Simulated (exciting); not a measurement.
CaClF (Rorisite), space group P4/nmm, F K edge of atom 5, with 4 Ca at 2.36 Å (tetrahedral, site symmetry -4m2); the tensor is averaged over the atoms equivalent by symmetry. Method: exciting, all-electron LAPW+lo, LDA, exchange and screened direct term (singlet BSE), 4×4×2 shifted k points, 46 conduction bands, |G+q| up to 3 bohr⁻¹, full RPA screening with nempty = 76, Lorentzian half width 0.45 eV.

```xyz
6
Lattice="3.8940 0.0000 0.0000 0.0000 3.8940 0.0000 0.0000 0.0000 6.8180" Properties=species:S:1:pos:R:3 pbc="T T T"
Ca    0.0000    1.9470    5.4803
Ca    1.9470    0.0000    1.3377
Cl    0.0000    1.9470    2.4327
Cl    1.9470    0.0000    4.3853
F     1.9470    1.9470    0.0000
F     0.0000    0.0000    0.0000
```

Energy from the Kohn–Sham onset, core level to the lowest empty state found on the meshes used; scaled to the maximum of the polarisation mean:

```
E (eV)  curve 1  curve 2
  -4.5     0.02     0.02
  -4.0     0.02     0.03
  -3.5     0.03     0.04
  -3.0     0.04     0.06
  -2.5     0.06     0.09
  -2.0     0.10     0.16
  -1.5     0.18     0.36
  -1.0     0.45     0.99
  -0.5     1.04     0.92
   0.0     0.76     0.56
   0.5     0.43     0.37
   1.0     0.31     0.30
   1.5     0.25     0.21
   2.0     0.22     0.19
   2.5     0.23     0.23
   3.0     0.25     0.29
   3.5     0.27     0.24
   4.0     0.30     0.26
   4.5     0.34     0.28
   5.0     0.37     0.27
   5.5     0.42     0.29
   6.0     0.33     0.30
   6.5     0.22     0.26
   7.0     0.15     0.21
   7.5     0.11     0.17
   8.0     0.11     0.14
   8.5     0.13     0.11
   9.0     0.17     0.13
   9.5     0.24     0.14
  10.0     0.22     0.13
  10.5     0.15     0.11
  11.0     0.11     0.09
  11.5     0.10     0.08
  12.0     0.13     0.07
  12.5     0.22     0.08
  13.0     0.25     0.12
  13.5     0.18     0.16
  14.0     0.14     0.17
  14.5     0.12     0.19
  15.0     0.12     0.18
  15.5     0.09     0.15
  16.0     0.07     0.13
  16.5     0.07     0.16
  17.0     0.07     0.18
  17.5     0.08     0.14
  18.0     0.08     0.11
  18.5     0.07     0.11
  19.0     0.06     0.11
```

**Question.** The curves are the diagonal elements of Im ε for ε ∥ c and ⊥ c. Which is which?

Curve 1: ε ⊥ c, maxima -0.5 eV (1.06), 5.4 eV (0.42) and 12.8 eV (0.27); 1 lower ones aren't listed. Curve 2: ε ∥ c, maxima -0.8 eV (1.19), 2.9 eV (0.29) and 6.0 eV (0.30); 3 lower ones aren't listed. A K edge probes the empty p states along ε, which follow the bonds' lengths and directions.

Wall times in the study that this comes from, which may hold more runs than are used here (exciting, LDA, LAPW, CaClF, 6 atoms), all on 2 MPI ranks of Arm Neoverse V1, shared host:

| run | k-mesh | empty bands | runs | wall time |
| --- | --- | --- | --- | --- |
| SCF | 4×4×3 | – | 2 | 75 to 90 s each |
| core-level BSE | 4×4×2 | 46 | 1 | 29 min |

Each time is that of one step. Some steps read the files of earlier runs, which need not all be listed here.

[Banner, clock and machine lines of the logs are left out without a mark of their own.]

[Logs are printed without paths, hosts, clocks, repeated set-up lines and the standing remarks that a program may print on its own settings, such as how far it seeks lower states.]

[Hosts, paths, dates, database ids (printed as entryN), source tags and the programs' standing remarks are cut or masked in the printed files.]
